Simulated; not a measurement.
## C_Zn in ZnS (F-43m), charge +1

One charge state (+1) of a substitutional impurity in ZnS (F-43m), run in a cell of 54 host atoms with 1 Zn taken out and 1 C put in.

Program: an electronic-structure code. Level of theory: plane-wave PAW DFT, r2SCAN; relaxation and single points of a defect supercell at fixed charge in a uniform background. Results are calculated unless marked as measured.

## (1) Starting point

The cell holds 54 atoms: 26 Zn, 27 S and 1 C. Its edges and angles: a = 11.435 Å, b = 11.435 Å, c = 11.435 Å, α = 60.0°, β = 60.0°, γ = 60.0°. It derives from ZnS (space group F-43m). Nearest the centre at fractional (0.667, 0.333, 0.667): C47 at 0.00 Å, S22 at 2.33 Å, S40 at 2.33 Å, S24 at 2.33 Å, S28 at 2.33 Å, Zn43 at 3.81 Å, Zn35 at 3.81 Å, Zn11 at 3.81 Å. The cell carries charge +1.

Screening for the image-charge correction: ε∞ = 6.09, ε0 = 9.21, computed on the host (DFPT, PBEsol, on the r2SCAN cell), and a cell off the functional's own equilibrium shifts the ionic part.

The cell's shortest repeat is 11.4 Å.

The total moment is held at 1 μB.

## (2) Relaxation, r2SCAN

Random displacements of about 0.05 Å break the site symmetry at the start, so that the relaxation can reach a distorted minimum if there is one. Forces are taken at one point at (¼, ¼, ¼). The cell holds 1 electron fewer than the neutral one, with a uniform background that keeps it neutral on the whole. The electron count is odd, so at least one spin is unpaired; this run locks the moment at 1 μB.

Input file qp1_M1.relax/input.yaml:

```yaml
crystal:
  lattice:
    - [0.0, 8.08548368, 8.08548368]
    - [8.08548368, 0.0, 8.08548368]
    - [8.08548368, 8.08548368, 0.0]
  atoms:
    - { symbol: Zn, position: [0.0, 0.0, 0.0] }
    - { symbol: S, position: [0.25, 0.25, 0.25] }
    - { symbol: Zn, position: [0.0, 0.0, 0.33333333] }
    - { symbol: S, position: [0.25, 0.25, 0.58333333] }
    - { symbol: Zn, position: [0.0, 0.0, 0.66666667] }
    - { symbol: S, position: [0.25, 0.25, 0.91666667] }
    - { symbol: Zn, position: [0.0, 0.33333333, 0.0] }
    - { symbol: S, position: [0.25, 0.58333333, 0.25] }
    - { symbol: Zn, position: [0.0, 0.33333333, 0.33333333] }
    - { symbol: S, position: [0.25, 0.58333333, 0.58333333] }
    - { symbol: Zn, position: [0.0, 0.33333333, 0.66666667] }
    - { symbol: S, position: [0.25, 0.58333333, 0.91666667] }
    - { symbol: Zn, position: [0.0, 0.66666667, 0.0] }
    - { symbol: S, position: [0.25, 0.91666667, 0.25] }
    - { symbol: Zn, position: [0.0, 0.66666667, 0.33333333] }
    - { symbol: S, position: [0.25, 0.91666667, 0.58333333] }
    - { symbol: Zn, position: [0.0, 0.66666667, 0.66666667] }
    - { symbol: S, position: [0.25, 0.91666667, 0.91666667] }
    - { symbol: Zn, position: [0.33333333, 0.0, 0.0] }
    - { symbol: S, position: [0.58333333, 0.25, 0.25] }
    - { symbol: Zn, position: [0.33333333, 0.0, 0.33333333] }
    - { symbol: S, position: [0.58333333, 0.25, 0.58333333] }
    - { symbol: Zn, position: [0.33333333, 0.0, 0.66666667] }
    - { symbol: S, position: [0.58333333, 0.25, 0.91666667] }
    - { symbol: Zn, position: [0.33333333, 0.33333333, 0.0] }
    - { symbol: S, position: [0.58333333, 0.58333333, 0.25] }
    - { symbol: Zn, position: [0.33333333, 0.33333333, 0.33333333] }
    - { symbol: S, position: [0.58333333, 0.58333333, 0.58333333] }
    - { symbol: Zn, position: [0.33333333, 0.33333333, 0.66666667] }
    - { symbol: S, position: [0.58333333, 0.58333333, 0.91666667] }
    - { symbol: Zn, position: [0.33333333, 0.66666667, 0.0] }
    - { symbol: S, position: [0.58333333, 0.91666667, 0.25] }
    - { symbol: Zn, position: [0.33333333, 0.66666667, 0.33333333] }
    - { symbol: S, position: [0.58333333, 0.91666667, 0.58333333] }
    - { symbol: Zn, position: [0.33333333, 0.66666667, 0.66666667] }
    - { symbol: S, position: [0.58333333, 0.91666667, 0.91666667] }
    - { symbol: Zn, position: [0.66666667, 0.0, 0.0] }
    - { symbol: S, position: [0.91666667, 0.25, 0.25] }
    - { symbol: Zn, position: [0.66666667, 0.0, 0.33333333] }
    - { symbol: S, position: [0.91666667, 0.25, 0.58333333] }
    - { symbol: Zn, position: [0.66666667, 0.0, 0.66666667] }
    - { symbol: S, position: [0.91666667, 0.25, 0.91666667] }
    - { symbol: Zn, position: [0.66666667, 0.33333333, 0.0] }
    - { symbol: S, position: [0.91666667, 0.58333333, 0.25] }
    - { symbol: Zn, position: [0.66666667, 0.33333333, 0.33333333] }
    - { symbol: S, position: [0.91666667, 0.58333333, 0.58333333] }
    - { symbol: C, position: [0.66666667, 0.33333333, 0.66666667] }
    - { symbol: S, position: [0.91666667, 0.58333333, 0.91666667] }
    - { symbol: Zn, position: [0.66666667, 0.66666667, 0.0] }
    - { symbol: S, position: [0.91666667, 0.91666667, 0.25] }
    - { symbol: Zn, position: [0.66666667, 0.66666667, 0.33333333] }
    - { symbol: S, position: [0.91666667, 0.91666667, 0.58333333] }
    - { symbol: Zn, position: [0.66666667, 0.66666667, 0.66666667] }
    - { symbol: S, position: [0.91666667, 0.91666667, 0.91666667] }
  host:
    repeats: [3, 3, 3]
    atoms:
      - { symbol: Zn, position: [0.0, 0.0, 0.0] }
      - { symbol: S, position: [0.75, 0.75, 0.75] }
total_charge: 1
basis:
  ecutwfc: 500
  xc_grid: 2
hamiltonian:
  xc: r2scan
  pseudopotentials: { kind: paw, paw: { folder: soft_1 } }
kpoints:
  mp_grid: { grid: [1, 1, 1], shift: [0.25, 0.25, 0.25] }
magnetization:
  spin_polarized: true
  initial_magnetization: 1
  spin_locking: { lock_magnetization: hard }
scf:
  occupations: { method: fixed }
  max_iter: 80
output:
  forces: true
  charged_corrections:
    epsilon: 6.09
    static_epsilon: 9.21
    defect_position: [0.666667, 0.333333, 0.666667]
relax:
  f_tol: 0.02
  max_steps: 80
  random_displacement: { amplitude: 0.05, seed: 7319 }
checkpoint:
  write: "../qp1_M1.relax.run"
  compress: false
  write_wavefunctions: true
  write_every: 100000
```

The run is started by

```console
dft run input.yaml --threads 4 --pin off --max-ram 15073MiB --backend cpu --events-out ev --progress --plain --runs-dir out
```

Numbers of over 12 decimals in the logs are rounded to 6 here.

Log:

```text
[... repeated set-up lines and file paths are left out, and long positions are rounded to six places ...]
Warning: This run holds its total moment fixed (magnetization.spin_locking.lock_magnetization: hard) and mixes its density by anderson or broyden (scf.mixing.algorithm, typed or taken by auto). [...]
Engine: dft, aarch64-unknown-linux-gnu
Pseudopotentials: kind: paw
Pseudopotential: Zn, paw, valence charge 12, recommended cutoff 500 eV (meta_gga), soft_1/Zn.paw
Pseudopotential: S, paw, valence charge 6, recommended cutoff 500 eV (meta_gga), soft_1/S.paw
Pseudopotential: C, paw, valence charge 4, recommended cutoff 500 eV (meta_gga), soft_1/C.paw
Functional definition: r2SCAN
  parameter k0 = 0.174
  parameter k1 = 0.065
  parameter a1 = 4.9479
  exchange = r2scan_x(k0 = k0, k1 = k1, a1 = a1)
  correlation = r2scan_c
Crystal: 54 atoms, lattice volume = 1057.178 Å³
Basis set: ecut = 500 eV, 26813 PW (Γ), exchange–correlation on 180×180×180 points (8 copies of the dense FFT grid, shifted against one another)
Bands: 293, of which v1, the nominal top of the filled ones, is band 239 counted from 1 (238 counted from 0)
Symmetry: 1 space group operations
k-points: 1
Non-local potential: Zn, projectors of the file, l = 0: 2, l = 1: 2, l = 2: 3, l = 3: 1
Non-local potential: S, projectors of the file, l = 0: 2, l = 1: 2, l = 2: 1
Non-local potential: C, projectors of the file, l = 0: 2, l = 1: 2, l = 2: 1
PAW form: soft (Blöchl's): semilocal exchange-correlation on the pseudo side does not see the compensation charge
PAW frozen core: Zn, regenerated for the run's functional (the file was generated under x = pbe(κ = 0.804, μ = 0.219515), c = pbe(β = 0.066725))
PAW frozen core: S, regenerated for the run's functional (the file was generated under x = pbe(κ = 0.804, μ = 0.219515), c = pbe(β = 0.066725))
PAW frozen core: C, regenerated for the run's functional (the file was generated under x = pbe(κ = 0.804, μ = 0.219515), c = pbe(β = 0.066725))
PAW one-centre angular grid: Zn, 590 points (default); XC on 160 Gauss nodes
PAW one-centre angular grid: S, 302 points (default); XC on 160 Gauss nodes
PAW one-centre angular grid: C, 302 points (default); XC on 219 of its mesh's 2255 points in the sphere
Initial density: superposition of atomic densities (chi_scale 0.1, normalization cell, long waves kept (reshape's long-wave potential 0.26 eV rms))
Starting moments: Σ|m| = 1 μB on 54 of 54 sites
Initial wavefunctions: pseudopotential atomic-orbital guess
Functional: x = r2scan, c = r2scan; τ floored in thin density (d = 2e-4 eV/Å³)
SCF iter   1: F=—  HF=-111230.720258 eV  |F-HF|=—  |Δ(HF+E_count)|=         —  Δρ=3.38e-2 (↑3.08e-2 ↓3.38e-2)  dr2=3.56e1  dr2_τ=1.46e-1  dr2_m=6.63e-2  M=1.000 μB ∫|m|=1.043 μB  β_m=1.20  ethr=3.10e-3  ⟨swp⟩=5.0  Hψ=2138  notcnv=0  defer=100
preconditioner: auto → Resta (q_TF=auto, 2.389 Å⁻¹)  ε∞=5.3  [insulator: Δε(μ)=1.397 eV  Ē_g=11.987 eV  n_scr=258 (ndim 8)  ℏωp=24.9 eV  f_vac=0.000  ε∞_Penn≈5.3]
spin=Collinear: Resta preconditioning applied to the charge; magnetization (m = ρ↑ − ρ↓) channel mixes plain (no charge-response kernel on spin).
SCF iter   2: F=—  HF=-111225.760020 eV  |F-HF|=—  |Δ(HF+E_count)|=    4.96e0  Δρ=1.76e-2 (↑1.76e-2 ↓1.73e-2)  dr2=1.18e1  dr2_τ=2.04e-2  dr2_m=1.67e-3  M=1.000 μB ∫|m|=1.123 μB  β_m=1.20  ethr=3.10e-3  ⟨swp⟩=3.0  Hψ=1057  notcnv=0  defer=103  κ⁻¹=1.0e0(r=1)
SCF iter   3: F=—  HF=-111224.513028 eV  |F-HF|=—  |Δ(HF+E_count)|=    1.25e0  Δρ=6.80e-3 (↑6.59e-3 ↓6.80e-3)  dr2=2.04e0  dr2_τ=4.38e-3  dr2_m=1.66e-3  M=1.000 μB ∫|m|=1.177 μB  β_m=1.20  ethr=2.48e-3  ⟨swp⟩=4.0  Hψ=1075  notcnv=0  defer=102  κ⁻¹=2.2e-2(r=2)
SCF iter   4: F=—  HF=-111224.325329 eV  |F-HF|=—  |Δ(HF+E_count)|=   1.88e-1  Δρ=3.14e-3 (↑3.14e-3 ↓3.06e-3)  dr2=4.45e-1  dr2_τ=4.65e-3  dr2_m=1.66e-3  M=1.000 μB ∫|m|=1.185 μB  β_m=1.20  ethr=4.28e-4  ⟨swp⟩=3.0  Hψ=1109  notcnv=0  defer=104  κ⁻¹=1.4e-2(r=3)
SCF iter   5: F=—  HF=-111224.395647 eV  |F-HF|=—  |Δ(HF+E_count)|=   7.03e-2  Δρ=1.97e-3 (↑1.97e-3 ↓1.97e-3)  dr2=1.39e-1  dr2_τ=4.41e-4  dr2_m=3.40e-4  M=1.000 μB ∫|m|=1.190 μB  β_m=1.20  ethr=9.32e-5  ⟨swp⟩=3.5  Hψ=969  notcnv=0  defer=104  κ⁻¹=1.8e-3(r=4)
SCF iter   6: F=—  HF=-111224.409860 eV  |F-HF|=—  |Δ(HF+E_count)|=   1.42e-2  Δρ=9.34e-4 (↑7.73e-4 ↓9.34e-4)  dr2=4.30e-2  dr2_τ=1.90e-4  dr2_m=8.44e-4  M=1.000 μB ∫|m|=1.186 μB  β_m=1.20  ethr=2.91e-5  ⟨swp⟩=3.0  Hψ=1048  notcnv=0  defer=105  κ⁻¹=1.0e-3(r=5)
SCF iter   7: F=—  HF=-111224.410898 eV  |F-HF|=—  |Δ(HF+E_count)|=   1.04e-3  Δρ=5.25e-4 (↑4.84e-4 ↓5.25e-4)  dr2=1.07e-2  dr2_τ=5.28e-5  dr2_m=9.50e-5  M=1.000 μB ∫|m|=1.188 μB  β_m=1.20  ethr=9.01e-6  ⟨swp⟩=2.5  Hψ=915  notcnv=0  defer=105  κ⁻¹=2.7e-4(r=6)
SCF iter   8: F=—  HF=-111224.410600 eV  |F-HF|=—  |Δ(HF+E_count)|=   2.97e-4  Δρ=2.59e-4 (↑2.48e-4 ↓2.59e-4)  dr2=2.35e-3  dr2_τ=1.60e-5  dr2_m=2.12e-5  M=1.000 μB ∫|m|=1.186 μB  β_m=1.20  ethr=2.25e-6  ⟨swp⟩=2.5  Hψ=969  notcnv=0  defer=105  κ⁻¹=4.2e-5(r=7)
SCF iter   9: F=—  HF=-111224.412131 eV  |F-HF|=—  |Δ(HF+E_count)|=   1.53e-3  Δρ=1.30e-4 (↑1.21e-4 ↓1.30e-4)  dr2=5.03e-4  dr2_τ=2.32e-6  dr2_m=8.83e-6  M=1.000 μB ∫|m|=1.187 μB  β_m=1.20  ethr=4.93e-7  ⟨swp⟩=2.0  Hψ=990  notcnv=0  defer=105  κ⁻¹=1.1e-5(r=8)
SCF iter  10: F=—  HF=-111224.412765 eV  |F-HF|=—  |Δ(HF+E_count)|=   6.34e-4  Δρ=9.34e-5 (↑8.66e-5 ↓9.34e-5)  dr2=2.45e-4  dr2_τ=6.90e-7  dr2_m=1.93e-6  M=1.000 μB ∫|m|=1.187 μB  β_m=1.20  ethr=1.06e-7  ⟨swp⟩=2.0  Hψ=960  notcnv=0  defer=105  κ⁻¹=4.4e-6(r=8)
SCF iter  11: F=—  HF=-111224.412743 eV  |F-HF|=—  |Δ(HF+E_count)|=   2.16e-5  Δρ=5.20e-5 (↑5.09e-5 ↓5.20e-5)  dr2=8.27e-5  dr2_τ=2.92e-7  dr2_m=1.40e-6  M=1.000 μB ∫|m|=1.186 μB  β_m=1.20  ethr=5.14e-8  ⟨swp⟩=2.0  Hψ=996  notcnv=0  defer=105  κ⁻¹=1.8e-5(r=8)
SCF iter  12: F=—  HF=-111224.412710 eV  |F-HF|=—  |Δ(HF+E_count)|=   3.38e-5  Δρ=3.00e-5 (↑2.37e-5 ↓3.00e-5)  dr2=1.24e-5  dr2_τ=1.27e-7  dr2_m=1.81e-6  M=1.000 μB ∫|m|=1.186 μB  β_m=1.20  ethr=1.73e-8  ⟨swp⟩=2.0  Hψ=957  notcnv=0  defer=105  κ⁻¹=1.1e-5(r=8)
SCF iter  13: F=—  HF=-111224.412729 eV  |F-HF|=—  |Δ(HF+E_count)|=   1.95e-5  Δρ=1.36e-5 (↑1.22e-5 ↓1.36e-5)  dr2=3.74e-6  dr2_τ=2.25e-8  dr2_m=1.85e-7  M=1.000 μB ∫|m|=1.186 μB  β_m=1.20  ethr=2.10e-9  ⟨swp⟩=5.0  Hψ=2027  notcnv=0  κ⁻¹=1.3e-5(r=8)
SCF iter  14: F=-111224.412738 eV  HF=-111224.412735 eV  |F-HF|=2.94e-6  |Δ(HF+E_count)|=   5.49e-6  Δρ=8.48e-6 (↑7.97e-6 ↓8.48e-6)  dr2=1.41e-6  dr2_τ=9.62e-9  dr2_m=1.07e-8  M=1.000 μB ∫|m|=1.186 μB  ethr=7.84e-10  ⟨swp⟩=4.0  Hψ=1550  notcnv=0
SCF 1 converged in 14 iterations: F = -111224.412738 eV  dr2 = 1.41e-6
[...]
SCF iter   4: F=—  HF=-111226.897471 eV  |F-HF|=—  |Δ(HF+E_count)|=   2.51e-5  Δρ=1.90e-5 (↑1.90e-5 ↓1.81e-5)  dr2=1.19e-5  dr2_τ=5.11e-8  dr2_m=4.32e-7  M=1.000 μB ∫|m|=1.245 μB  β_m=1.20  ethr=3.43e-8  ⟨swp⟩=2.0  Hψ=958  notcnv=0  defer=100  κ⁻¹=1.9e-3(r=3)
SCF iter   5: F=—  HF=-111226.898105 eV  |F-HF|=—  |Δ(HF+E_count)|=   6.34e-4  Δρ=9.68e-6 (↑9.68e-6 ↓9.05e-6)  dr2=5.05e-6  dr2_τ=9.12e-9  dr2_m=3.01e-8  M=1.000 μB ∫|m|=1.245 μB  β_m=1.20  ethr=2.49e-9  ⟨swp⟩=2.5  Hψ=964  notcnv=0  defer=100  κ⁻¹=7.9e-4(r=4)
SCF iter   6: F=—  HF=-111226.898106 eV  |F-HF|=—  |Δ(HF+E_count)|=   5.23e-7  Δρ=5.05e-6 (↑4.55e-6 ↓5.05e-6)  dr2=1.11e-6  dr2_τ=3.99e-9  dr2_m=7.26e-8  M=1.000 μB ∫|m|=1.244 μB  β_m=1.20  ethr=1.06e-9  ⟨swp⟩=2.0  Hψ=963  notcnv=0  defer=100  κ⁻¹=3.5e-4(r=5)
SCF iter   7: F=—  HF=-111226.898106 eV  |F-HF|=—  |Δ(HF+E_count)|=   3.07e-7  Δρ=2.17e-6 (↑2.17e-6 ↓1.99e-6)  dr2=2.35e-7  dr2_τ=9.32e-10  dr2_m=5.81e-9  M=1.000 μB ∫|m|=1.244 μB  β_m=1.20  ethr=2.33e-10  ⟨swp⟩=3.0  Hψ=1098  notcnv=0  defer=100  κ⁻¹=9.7e-5(r=6)
SCF iter   8: F=—  HF=-111226.898106 eV  |F-HF|=—  |Δ(HF+E_count)|=   4.74e-8  Δρ=1.29e-6 (↑1.14e-6 ↓1.29e-6)  dr2=6.36e-8  dr2_τ=3.65e-10  dr2_m=1.49e-9  M=1.000 μB ∫|m|=1.245 μB  β_m=1.20  ethr=2.10e-11  ⟨swp⟩=4.5  Hψ=2026  notcnv=0  κ⁻¹=2.1e-5(r=7)
SCF iter   9: F=-111226.898106 eV  HF=-111226.898106 eV  |F-HF|=8.80e-9  |Δ(HF+E_count)|=   3.10e-8  Δρ=7.18e-7 (↑6.49e-7 ↓7.18e-7)  dr2=1.80e-8  dr2_τ=6.72e-11  dr2_m=3.69e-10  M=1.000 μB ∫|m|=1.245 μB  ethr=1.33e-11  ⟨swp⟩=4.0  Hψ=1892  notcnv=0
SCF 17 converged in 9 iterations: F = -111226.898106 eV  dr2 = 1.80e-8
relax step  17: F+E_penalty+E_count = -111226.89810597 eV  Δ(F+E_penalty+E_count) = -4.757e-4 eV  max|allowed force component| = 8.195e-3 eV/Å  Δτ_max = 0.0105 Å  (9 SCF iters, accepted)
NSCF: frozen V_eff on 1 k-points
the band table was solved once a step of the walk had ended and its energy, with any forces and stress, was formed, with the checks that follow a solve (2610 applications of the Hamiltonian). They found nothing against the state; [...]
iter 1 solved again at ethr=3.77e-12 eV; its pass at ethr=3.10e-3 eV (dr2=1.80e-8 eV) is discarded
SCF iter   1: F=—  HF=-111226.898106 eV  |F-HF|=—  |Δ(HF+E_count)|=         —  Δρ=7.17e-7 (↑6.49e-7 ↓7.17e-7)  dr2=1.80e-8  dr2_τ=6.71e-11  dr2_m=3.69e-10  M=1.000 μB ∫|m|=1.245 μB  β_m=1.20  ethr=3.77e-12  ⟨swp⟩=2.0  Hψ=2101  notcnv=0
SCF iter   2: F=-111226.898106 eV  HF=-111226.898106 eV  |F-HF|=4.76e-9  |Δ(HF+E_count)|=   6.02e-9  Δρ=5.15e-7 (↑5.01e-7 ↓5.15e-7)  dr2=1.16e-8  dr2_τ=3.44e-11  dr2_m=5.13e-11  M=1.000 μB ∫|m|=1.245 μB  ethr=3.77e-12  ⟨swp⟩=3.0  Hψ=1471  notcnv=0
SCF 18 converged in 2 iterations: F = -111226.898106 eV  dr2 = 1.16e-8
NSCF: frozen V_eff on 1 k-points
the band table was solved once a step of the walk had ended and its energy, with any forces and stress, was formed, with the checks that follow a solve (1814 applications of the Hamiltonian). They found nothing against the state; [...]
SCF converged after 2 iterations
Stability not checked: this state was not tested for a lower state beside it, because the mixer in use, unlike msr1, does not test its closes by its own steps (another_mixer; see scf.mixing.algorithm and scf.lower_state_search)
Magnetization: 1.0000 μB (239.0000 up, 238.0000 down)
Absolute magnetization: 1.2502 μB (∫|ρ↑−ρ↓|, with the PAW one-centre terms)
Spin contamination: 0.0102 ħ² per cell (⟨S²⟩ above its minimum at these occupations)
Per-site moments (μB) at R_I (Å): [(-3.0504411621200955e-5, 0.959097), (0.00432627, 0.951421), (-2.484786953906353e-6, 0.956458), [... 51 left out ...]
Free energy (F): -111226.898106 eV
Harris-Foulkes:  -111226.898106 eV  (|F-HF|=4.76e-9)
Internal energy: -111226.898106 eV  (E = F + TS)
E sigma→0 (E₀):  -111226.898106 eV
Fermi energy:    6.249334 (↑ 6.249334, ↓ 5.489077) eV
--- Per-component energies (eV) ---
  E_band       = -102.057186
  E_kinetic    = 6727.554739
  E_local      = -59753.784748  (includes V_loc(G=0)·N_el)
  E_nonlocal   = 22434.888244
  E_hartree    = 22857.802333
  E_xc         = -4119.673363
  E_vxc        = -3786.193682  (∫ρ·V_xc dr)
  E_paw        = -66585.236840  (= ΣΔE_a)
  E_vpaw       = -11624.078682  (= ΣTr[D̂ρ^β])
  E_aug_tail   = 0.001860  (compensation charges beyond the density's cutoff)
  E_vtau       = 183.949825  (kinetic-family band-sum trace: ∫τ·v_τ [+ j·A + Jᵃ·Aᵃ] dr)
  E_ewald      = -32780.713817
  E_core_change = -7.736514  (= ΣΔE_core)
  E_smearing   = -0.000000  (= −TS)
  E_closure    = 0.000000  (closes the sum)
  E_deformation_potential = 11.809009  (in the stress; not in F)
  Σ components = -111226.898106   (vs F -111226.898106, Δ=0.00e0)
--- Forces (eV/Å), atoms counted from 1 ---
  atom   1  Zn     0.00009722    -0.00048757    -0.00049923
  atom   2  S      0.00130304     0.00172073    -0.00139640
  [... 8 atoms left out ...]
  atom  11  Zn    -0.00105233     0.00183026     0.00126505
  [... 10 atoms left out ...]
  atom  22  S      0.00788780    -0.00820556    -0.00635494
  [... 1 atom left out ...]
  atom  24  S      0.00216684     0.00293802     0.00112895
  atom  25  Zn     0.00002012     0.00002217     0.00064881
  [... 2 atoms left out ...]
  atom  28  S      0.00242233     0.00303173     0.00601713
  [... 6 atoms left out ...]
  atom  35  Zn    -0.00012856     0.00114725    -0.00108576
  [... 4 atoms left out ...]
  atom  40  S     -0.00073563     0.00246217     0.00256409
  [... 2 atoms left out ...]
  atom  43  Zn     0.00066688    -0.00062709    -0.00076920
  [... 3 atoms left out ...]
  atom  47  C     -0.00219467    -0.00055516    -0.00247253
  [... 5 atoms left out ...]
  atom  53  Zn    -0.00104675    -0.00077398    -0.00128151
  [... 1 atom left out ...]
  max |Σ_I F_I| component: 1.90e-3 eV/Å
--- Charged-cell corrections in eV (Makov–Payne, q = +1.000 e, ε = 9.210) ---
  F (periodic)     = -111226.898106  (uncorrected; the corrections below are reported, never added to it)
  E_corr1          = +0.221642  (monopole, q²α_M/2εL)
  F Makov-Payne    = -111226.676464  (F + E_corr1; no measured alignment; for a localised charge, not one spread in a band: unchecked)
  no potential alignment in this run, which stands beside a crystal: run the host's input off dft write-host-input, and read the two finished runs by dft place-levels (neither reads a slab, a wire or a sheet, whose cell leaves a vacuum)
--- Band table (eV) ---
  k-point 0 ↑: bands = ["-11.1044", "-8.1283", "-8.1222", "-8.0011", [... 285 left out ...] "12.6561", "12.6739", "12.7010", "12.7993"]
  k-point 0 ↓: bands = ["-10.7053", "-8.1072", "-8.0938", "-7.9740", [... 285 left out ...] "12.6655", "12.6865", "12.7111", "12.8192"]
--- Relaxed structure (17 steps of the walk, 14 accepted, 0 SCFs on fresh bases) ---
  F+E_penalty+E_count = -111226.89810597 eV   max|allowed force component| = 8.195e-3 eV/Å
  atoms:
    - { symbol: Zn, position: [-0.001404, 0.000922, 4.810408146901414e-5] }
    - { symbol: S, position: [0.262136, 0.247244, 0.244005] }
    [... 8 atoms left out ...]
    - { symbol: Zn, position: [0.010454, 0.325985, 0.659517] }
    [... 10 atoms left out ...]
    - { symbol: S, position: [0.583602, 0.272291, 0.605886] }
    [... 1 atom left out ...]
    - { symbol: S, position: [0.579371, 0.272650, 0.876728] }
    - { symbol: Zn, position: [0.324800, 0.338743, -0.002180] }
    [... 2 atoms left out ...]
    - { symbol: S, position: [0.579337, 0.543131, 0.606251] }
    [... 6 atoms left out ...]
    - { symbol: Zn, position: [0.324809, 0.664264, 0.672311] }
    [... 4 atoms left out ...]
    - { symbol: S, position: [0.927472, 0.246611, 0.580185] }
    [... 2 atoms left out ...]
    - { symbol: Zn, position: [0.672053, 0.339537, -0.009176] }
    [... 3 atoms left out ...]
    - { symbol: C, position: [0.597131, 0.357766, 0.691355] }
    [... 5 atoms left out ...]
    - { symbol: Zn, position: [0.672054, 0.657428, 0.673141] }
    [... 1 atom left out ...]
```

It took 15 min on 4 threads of Arm Neoverse V2, shared host; peak memory 4.9 GiB.

[end of part 1 of 2]

[Logs are printed without paths, hosts, clocks, repeated set-up lines and the standing remarks that a program may print on its own settings, such as how far it seeks lower states.]

[Hosts, paths, dates, database ids (printed as entryN), source tags and the programs' standing remarks are cut or masked in the printed files.]

[A defect's name tells the site on which it was built; relaxed atoms can leave that site.]

[For some hosts the program warned that the k-mesh of the response run may be too coarse for force constants and the static dielectric constant; such warnings are not shown here.]
